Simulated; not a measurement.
Records of electronic-structure calculations.

```xyz
3
Lattice="0.000 3.022 3.022 3.022 0.000 3.022 3.022 3.022 0.000" Properties=species:S:1:pos:R:3 pbc="T T T" subject="BaF2 (Frankdicksonite, Fm-3m): the cell at rest" method="DFT LDA, scalar-relativistic, plane waves, PAW" program="unnamed code" settings_of_one_run="cutoff 420 eV, 8×8×8 k-mesh, fixed occupations" cost="3 runs, 9 s in all on 4 threads of Arm Neoverse N1, shared host (the runs of this entry)" notes="Spin-orbit coupling is left out, which can matter for the heavy elements here." space_group_after_relaxation_within_0p01_a="Fm-3m" lattice_constant_a="6.044 Å" lattice_constant_b="6.044 Å" lattice_constant_c="6.044 Å" volume_per_atom="18.4 Å³" gap_on_the_k_mesh="6.77 eV"
Ba    0.000    0.000    0.000
F     1.511    1.511    1.511
F     4.533    4.533    4.533
```

[Logs are printed without paths, hosts, clocks, repeated set-up lines and the standing remarks that a program may print on its own settings, such as how far it seeks lower states.]

[Hosts, paths, dates, database ids (printed as entryN), source tags and the programs' standing remarks are cut or masked in the printed files.]
